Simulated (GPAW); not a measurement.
# The (100) face of fcc Al (8-atom slab): surface electronic structure, part 2 of 3

How far below the vacuum do the levels of the (100) face of fcc Al (8-atom slab) lie, and where along the normal do they sit?

From the literature, measured:
- Work function, clean Al(100): 4.41 eV (quoted literature experimental value). Quoted in “Microstructure, Corrosion and Mechanical Properties of TiC Particles/Al-5Mg Composite Fillers for Tungsten Arc Welding of 5083 Aluminum Alloy”, 2019, pmc:6766326.
- Band energy, surface-state band bottom at Gamma-bar, energy below Fermi level: 2.76 eV (angle-resolved UPS (He I); sputtered and annealed clean single-crystal surface; Band bottom from a parabolic fit to the photoemission dispersion; Table II credits the experimental values to ref. 10). Quoted in “Theoretical analysis of the electronic structure of the stable and metastable c(2x2) phases of Na on Al(001): Comparison with angle-resolved ultra-violet photoemission spectra”, 1998, arxiv:cond-mat/9808012.

GPAW 26.7.0; DFT, PBEsol, PAW datasets of GPAW, plane waves, scalar-relativistic.

So far, work function, upper face (eV): step 2 (relaxation) 4.34.

### 3. Layer-resolved bands, DOS and potential

The main run: bands along the zone's path, each state's share in the top and middle regions, the DOS and the planar potential.

Input file run.py:

```python
import json
import numpy as np
from ase import Atoms
from ase.parallel import paropen
from gpaw import GPAW, PW, FermiDirac, Mixer, MixerDif, setup_paths

setup_paths.insert(0, '.')
atoms = Atoms(['Al', 'Al', 'Al', 'Al', 'Al', 'Al', 'Al', 'Al'],
              cell=[[2.863507, 0.0, 0.0], [-2.863507, 2.863507, 0.0], [0.0, 0.0, 30.173635]],
              scaled_positions=[[1.0, 1.0, 0.732533], [1.0, 0.5, 0.665439], [1.0, 1.0, 0.598984], [1.0, 0.5, 0.533553], [1.0, 1.0, 0.466447], [1.0, 0.5, 0.401015], [1.0, 1.0, 0.33456], [1.0, 0.5, 0.267466]],
              pbc=(True, True, True))
params = dict(mode=PW(420),
              xc='PBEsol',
              kpts={'size': (18, 18, 1), 'gamma': True},
              occupations=FermiDirac(0.05),
              nbands=-9,
              maxiter=200,
              txt='gs.txt',
              mixer=Mixer(0.05, 8, 80))
atoms.calc = calc = GPAW(**params)
atoms.get_potential_energy()
ef = calc.get_fermi_level()
nk, ns = len(calc.get_ibz_k_points()), calc.get_number_of_spins()
out = dict(free=atoms.get_potential_energy(force_consistent=True), ef=ef, nel=calc.get_number_of_electrons(), cell=atoms.cell[:], frac=atoms.get_scaled_positions(wrap=False),
           eig=[[calc.get_eigenvalues(k, s) for k in range(nk)] for s in range(ns)], forces=atoms.get_forces(apply_constraint=False))
out['v'] = calc.get_electrostatic_potential().mean(axis=(0, 1))
out['site_potential'] = calc.get_atomic_electrostatic_potentials()
dos = calc.dos(shift_fermi_level=False)
e = ef + np.arange(-30, 12, 0.05)
out['e'], out['dos'] = e - ef, dos.raw_dos(e, width=0.15)
kpts = [[0.5, 0.0, 0.0], [0.458333, 0.0, 0.0], [0.416667, 0.0, 0.0], [0.375, 0.0, 0.0], ..., [0.027778, 0.027778, 0.0]]  # list cut here
bands = calc.fixed_density(kpts=kpts, symmetry='off', txt='bands.txt', convergence={'bands': -2})
out['band_e'] = [[bands.get_eigenvalues(k, s) for k in range(len(kpts))] for s in range(ns)]
bands.write('bands.gpw', mode='all')
with paropen('out.json', 'w') as f:
    json.dump(out, f, default=lambda a: a.tolist())
```

The run is started by

```
$ gpaw-setup -f PBEsol Al > setup.log
$ OMP_NUM_THREADS=1 mpirun -n 4 gpaw python run.py > run.log
```

Numbers of over 12 decimals in the logs are rounded to 6 here.

What it wrote:

```text
__  _  _
 | _ |_)|_||  |
 |__||  | ||/\| - 26.7.0

units:  Angstrom and eV
cores:  4
OpenMP: True

Versions:

Paths:

Git-hashes:

OMP_NUM_THREADS: 1

Environment variables:
  GPAW_CPUPY:          False
  GPAW_DEBUG:          False
  GPAW_MPI_BACKEND:    cgpaw
  GPAW_MPI_OPTIONS:    None
  GPAW_NO_C_EXTENSION: False
  GPAW_NO_GPU_MPI:     False
  GPAW_TRACE:          False
  GPAW_USE_GPUS:       False

Input parameters:
  mode=PW(ecut=420.0),
  kpts=MonkhorstPack(size=(18, 18, 1), gamma=True),
  maxiter=200,
  mixer=Pulay(name='pulay', nmaxold=8, beta=0.05, weight=80, sigma=0.015, g_ss=None),
  nbands=-9,
  occupations=Occupations(name='fermi-dirac', width=0.05, fixmagmom=False),
  xc=XC(name='PBEsol')

Diagonalizing LCAO Hamiltonian
Converting LCAO to pw mode

        Al

          Al
        Al

          Al
        Al

          Al
        Al

          Al

Atoms  # Å, Bohr magnetons
|   | symbol |        x |        y |         z |    initial magnetic moments |
|---|--------|----------|----------|-----------|-----------------------------|
| 0 |     Al | 0.000000 | 2.863507 | 22.103183 | ( 0.0000,  0.0000,  0.0000) |
| 1 |     Al | 1.431753 | 1.431753 | 20.078714 | ( 0.0000,  0.0000,  0.0000) |
| 2 |     Al | 0.000000 | 2.863507 | 18.073525 | ( 0.0000,  0.0000,  0.0000) |
| 3 |     Al | 1.431753 | 1.431753 | 16.099233 | ( 0.0000,  0.0000,  0.0000) |
| 4 |     Al | 0.000000 | 2.863507 | 14.074402 | ( 0.0000,  0.0000,  0.0000) |
| 5 |     Al | 1.431753 | 1.431753 | 12.100080 | ( 0.0000,  0.0000,  0.0000) |
| 6 |     Al | 0.000000 | 2.863507 | 10.094891 | ( 0.0000,  0.0000,  0.0000) |
| 7 |     Al | 1.431753 | 1.431753 |  8.070421 | ( 0.0000,  0.0000,  0.0000) |

Unit cell  # Å
| periodic |         x |        y |         z |   lengths |     angles |
|----------|-----------|----------|-----------|-----------|------------|
|      yes |  2.863507 | 0.000000 |  0.000000 |  2.863507 |  90.000000 |
|      yes | -2.863507 | 2.863507 |  0.000000 |  4.049610 |  90.000000 |
|      yes |  0.000000 | 0.000000 | 30.173635 | 30.173635 | 135.000000 |

Number of symmetries: 4
Symmetry operations  # r_c * U_cc + t_c -> r_c
|   | kind |            matrix            |
|---|------|------------------------------|
| 0 |  σ   |  1, 1, 0,  0,-1, 0,  0, 0, 1 |
| 1 |  E   |  1, 0, 0,  0, 1, 0,  0, 0, 1 |
| 2 |  C2  | -1, 0, 0,  0,-1, 0,  0, 0, 1 |
| 3 |  σ   | -1,-1, 0,  0, 1, 0,  0, 0, 1 |

BZ-sampling:
  Number of BZ points: 324
  Number of IBZ points: 91

  Monkhorst-Pack size: [18, 18, 1]
  Monkhorst-Pack shift: [0.027778, 0.027778, 0.0]

K-points  # in reciprocal-cell coordinates
|     |                                coordinates |     weight |
|-----|--------------------------------------------|------------|
|   0 | ( -0.00000000,  -0.00000000,   0.00000000) | 0.00308642 |
|   1 | (  0.05555556,  -0.11111111,   0.00000000) | 0.00617284 |
|   2 | (  0.05555556,  -0.05555556,   0.00000000) | 0.01234568 |
|   3 | (  0.05555556,  -0.00000000,   0.00000000) | 0.00617284 |
|   4 | (  0.11111111,  -0.22222222,   0.00000000) | 0.00617284 |
|   5 | (  0.11111111,  -0.16666667,   0.00000000) | 0.01234568 |
|   6 | (  0.11111111,  -0.11111111,   0.00000000) | 0.01234568 |
|   7 | (  0.11111111,  -0.05555556,   0.00000000) | 0.01234568 |
|   8 | (  0.11111111,  -0.00000000,   0.00000000) | 0.00617284 |
|   9 | (  0.16666667,  -0.33333333,   0.00000000) | 0.00617284 |
| ... |                                            |            |
|  90 | (  0.50000000,   0.50000000,   0.00000000) | 0.00617284 |

Plane wave coefficients: 4878
Cutoff: 420.0 eV

Spin-components: 1 (collinear spins)
Bands:           21
Projectors:      40
Spin-degeneracy: 2
Datatype:        complex128

  Storage: CPU
  Wave functions: 147_773_808 bytes (36_943_452 per core)
  Projectors: 154_810_656 bytes (38_702_664 per core)

Parallelization:
  kpt:    4
  domain: 1
  band:   1

Density:
  Valence electrons: 24.0
  Components: 1
  Grid points: [ 20  20 144]
  Charge: 0.0  # |e|

Potential:
  Grid points: [ 20  20 144]

species:
  Al:
    name:    Aluminium
    Z:       13.0
    valence: 3
    core:    10
    charge:  0.0  # [|e|]
    compensation charges:
      type: gauss
      rc: 0.34  # [Å]
      lmax: 2
    cutoffs:
      filter: 1.91  # [Å]
      core: 2.36  # [Å]
    projectors
    | kind |    occ | energy [eV] | rcut [Å] |
    |------|--------|-------------|----------|
    |   3s |  2.000 |      -7.715 |    1.085 |
    |   3p |  1.000 |      -2.689 |    1.085 |
    |    s |        |      19.497 |    1.085 |
    |    p |        |      24.522 |    1.085 |
    |    d |        |       0.000 |    1.085 |

    Using partial waves for Al as LCAO basis

Reference energy: -52721.021815  # eV

eigensolver:
  PPCG
  Converge bands: occupied
  niter=2

density mixing:
  Pulay-Mixer
  Linear mixing parameters: 0.05
  Old densities: 8
  Fourier metric: weight=80, sigma=0.015

occupation numbers:
  Fermi-Dirac:
    width: 0.0500  # eV

poisson solver:
  ecut: 3360.0  # eV

xc functional:
  name: PBEsol with 2 nearest neighbor stencil

Initialization done in: 5.895 s

convergence criteria:
- Maximum [total energy] change in last 3 cyles: 0.0005 eV / valence electron
- Maximum integral of absolute [dens]ity change: 0.0001 electrons / valence electron
- Maximum integral of absolute [eigenst]ate change: 4e-08 eV^2 / valence electron
maximum number of iterations: 200

SCF iterations
|iter     |     time |      energy | eigst |  dens |
|---------|----------|-------------|-------|-------|
|iter:   1|       0s |  -31.819602 | -0.17 |       |
|iter:   2|       5s |  -31.698740 | -1.67 | -0.92 |
|iter:   3|       9s |  -31.629897 | -2.86 | -0.98 |
|iter:   4|      13s |  -31.572589 | -3.03 | -0.99 |
|iter:   5|      18s |  -31.545155 | -2.99 | -1.09 |
|iter:   6|      22s |  -31.563335 | -3.16 | -1.31 |
|iter:   7|      26s |  -31.591576 | -3.44 | -1.56 |
|iter:   8|      30s |  -31.541189 | -3.34 | -1.70 |
|iter:   9|      35s |  -31.538003 | -4.45 | -2.09 |
|iter:  10|      39s |  -31.536455c| -4.47 | -2.23 |
|iter:  11|      43s |  -31.536480c| -5.46 | -2.74 |
|iter:  12|      47s |  -31.536493c| -6.20 | -2.83 |
|iter:  13|      52s |  -31.536537c| -5.82 | -2.94 |
|iter:  14|      56s |  -31.536541c| -6.72 | -3.34 |
|iter:  15|      60s |  -31.536545c| -7.30 | -3.41 |
|iter:  16|      63s |  -31.536545c| -7.71c| -3.49 |
|iter:  17|      68s |  -31.536548c| -7.72c| -3.52 |
|iter:  18|      72s |  -31.536551c| -7.12 | -3.59 |
|iter:  19|      74s |  -31.536551c| -7.72c| -4.20c|

Converged in 19 steps
SCF loop duration: 77.832 s (4.096 s/step)
Energy contributions relative to reference atoms: (reference = -52721.021815)

Energy contributions:
  Kinetic:          28.810717
  Coulomb:         -15.209539
  Zero:             -0.041636
  External:          0.000000
  Xc:              -45.080864
  Entropy:          -0.030456
  Spinorbit:         0.000000
  ----------------------------
  Free energy:     -31.551779
  Extrapolated:    -31.536551

dipole moment: (-19.696204, -19.696210, -0.000053)  # |e|*Ang

Fermi level: 1.821
Eigenvalues  # (at kpt = [-0.000, -0.000, 0.000])
| band index |      eig [eV] | occ [0-2] |
|------------|---------------|-----------|
|          0 |        -9.216 |     2.000 |
|          1 |        -8.808 |     2.000 |
|          2 |        -8.122 |     2.000 |
|          3 |        -7.275 |     2.000 |
|          4 |        -6.116 |     2.000 |
|          5 |        -4.818 |     2.000 |
|          6 |        -3.281 |     2.000 |
|          7 |        -1.513 |     2.000 |
|          8 |        -0.425 |     2.000 |
|          9 |         2.017 |     0.039 |
|         10 |         3.782 |     0.000 |
|         11 |         5.221 |     0.000 |
|         12 |         5.841 |     0.000 |
|         13 |         6.781 |     0.000 |
|         14 |         6.792 |     0.000 |
|         15 |         7.412 |     0.000 |
|         16 |         7.412 |     0.000 |
|        ... |               |           |
|         20 |         8.636 |     0.000 |

No gap
No difference between direct/indirect transitions

Forces  # eV/Ang
|        x |       y |        z |
|----------|---------|----------|
|  0.00000 | 0.00000 | -0.03748 |  # Al   0
|  0.00000 | 0.00000 | -0.00272 |  # Al   1
|  0.00000 | 0.00000 |  0.04839 |  # Al   2
|  0.00000 | 0.00000 | -0.19116 |  # Al   3
|  0.00000 | 0.00000 |  0.19092 |  # Al   4
| -0.00000 | 0.00000 | -0.04820 |  # Al   5
|  0.00000 | 0.00000 |  0.00279 |  # Al   6
|  0.00000 | 0.00000 |  0.03732 |  # Al   7

Force computation time: 0.620  # s
```

The job ended after 1.9 min (4 MPI ranks of Intel Xeon Platinum 8259CL at 2.50GHz (Skylake/Cascade Lake), shared host; 7.5 min of CPU time).

Numbers from this step:

- free energy: -31.55 eV
- Fermi energy: 1.821 eV
- work function, upper face: 4.297 eV
- work function, lower face: 4.297 eV
- DOS at the Fermi level: 3.675 states/eV/cell

A(k,E), total over k along the path and E. Zero: Fermi level.

Values in eV⁻¹, 12 rows by 16 columns, each cell a mean:
```
2.57 2.57 2.84 0.52 0.26 1.54 1.31 1.75 2.32 2.73 1.26 1.20 0.98 0.26 1.54 1.31
3.72 3.27 1.71 0.80 1.00 1.31 1.38 1.08 2.01 2.37 1.56 1.70 0.83 1.00 1.31 1.38
3.87 3.02 1.45 0.12 0.13 1.28 1.34 1.19 1.30 1.93 1.21 1.75 0.13 0.13 1.28 1.34
4.46 2.58 1.09 0.28 0.14 1.77 1.26 1.39 1.77 2.06 1.43 1.86 0.34 0.14 1.77 1.26
3.29 1.98 0.72 0.98 1.03 1.32 1.62 1.44 1.57 1.91 1.66 1.40 0.94 1.03 1.32 1.62
3.02 1.03 0.59 0.87 0.70 1.04 1.41 1.51 2.13 1.90 1.73 1.06 0.88 0.70 1.04 1.41
1.30 0.76 0.56 0.47 0.69 0.62 2.05 1.67 1.60 1.37 2.54 0.66 0.45 0.69 0.62 2.05
0.70 0.87 0.77 0.50 0.26 0.72 2.04 2.00 1.83 1.42 2.06 0.74 0.53 0.26 0.72 2.04
0.48 1.22 0.59 0.77 1.00 0.61 1.75 2.48 0.81 1.27 1.96 0.73 0.74 1.00 0.61 1.75
0.08 1.41 0.83 0.50 0.28 0.86 1.89 2.61 1.16 1.55 1.50 0.78 0.54 0.28 0.86 1.89
0.04 1.02 0.91 0.81 1.01 0.67 1.90 2.26 1.50 1.33 1.08 0.94 0.78 1.01 0.67 1.90
0.03 0.81 0.85 0.75 0.54 0.85 1.15 0.88 1.73 0.44 0.74 0.83 0.77 0.54 0.85 1.15
```
Columns: k along the path (Å⁻¹) from 0 to 6.20 (not evenly spaced); rows upwards: E (eV) from -7.7 to 1.29.

A(k,E), top over k along the path and E. Zero: Fermi level.

Ten even steps from '_' (0.01 eV⁻¹) to '@' (1.29 eV⁻¹), each cell a mean:
```
==++++++**==______::::..--====++**##==--::::==______--::..--
==******--::..____==::..==++--::++##::--::..--..____==::..++
@@****%%==__::::::::::--::..----++++----==--..::::::::::==::
##**##++--____..____--==::..::==--++--..==::..__..__..::==::
%%**++**--__________--::::::..::::::::::..++..________--::::
@@%%++==--__________++==--==::..--++::--====..________++====
%%==++--::::______..==--::..--::======--..==::______..==--..
@@**++..::::::__..------::..::++++----::====::::__..::==::::
++++::::..::::----..----====::..------::--::::::----..----==
##==::..__::......::::==----------========..::......::::==--
----::......--..::::__--..::======::--::--....--..::::..--..
..::__....__..--::__..--++----++::..======::__..--::__..--++
__--..::..__________..------::::..::==++::....________..----
__::::....::______....----::**==::..====::....______....==::
__::........::__..::__..++++----....--++::......__..::..::**
__..--::::__..--::......--==++....::====__::__::--::__..::--
____::......________::::++**==----::--==::....________..::**
____--::..::______::....--++--....--::..::..::______::....==
____........::....::....==++--------..::..::..::..::......++
____..::......--::__..::------::::::__..--......--::__..::--
______::....______......::__::----..____::....______....::..
______::--..::__..::..--..____....______::::__::__......--..
```
Columns: k along the path (Å⁻¹) from 0 to 6.20 (not evenly spaced); rows upwards: E (eV) from -7.7 to 1.29.

A(k,E), middle over k along the path and E. Zero: Fermi level.

Ten even steps from '_' (0.01 eV⁻¹) to '@' (2.28 eV⁻¹), each cell a mean:
```
::++----++--______::::__......----==::......==______::..__..
::**====--==..____--..__::......==--......__--..____--..__::
**==--++--__..::::--..::..__....----::::::::..::::::--..::..
**==++====__________..::..__....::==::....::..______....::..
##++++==::__________......::....::--::....--..________::....
%%**++--::__________--::--==..__::==..::::::__________--::--
@@**====__..________==::....::::----::::..--..______..--::..
@@++==::__________..........::====--....----________..::....
======::____......__..::::::....::::::..::..__......__..::::
##++::______________..--::::::::==--------..__________::--::
##==::....__..______..::....::------::::--..__..______..::..
::::____..____..____..::--::::--....--::--..____..____..::--
::::......__________..::::::::::....------____________..::::
__..::____..________..==::..==--....++--..__..______....==..
__::______....____::__..====::==....::++..__....__....__..==
__::::....__..::::____..::::==....::----__..__..::::__....::
____..______________..::++==++::::..--++..__..________..::++
____--..__..______..____------......::....__..______..__..--
____......__..__....__..==++::::::::::::....__..__........==
____......____....__..::++**::....--..::::..____....__..::++
____::::....________........==----::____......______........
______..::__..____....::::__..==--______--..__..__......::..
```
Columns: k along the path (Å⁻¹) from 0 to 6.20 (not evenly spaced); rows upwards: E (eV) from -7.7 to 1.29.

(Part 2 of 3 ends here.)

[Logs are printed without paths, hosts, clocks, repeated set-up lines and the standing remarks that a program may print on its own settings, such as how far it seeks lower states.]

[Hosts, paths, dates, database ids (printed as entryN), source tags and the programs' standing remarks are cut or masked in the printed files.]

[Maps of the electrostatic potential energy from the unnamed code leave out the sawtooth potential of an applied field or a dipole correction, so their vacuum need not be flat; work functions include it.]
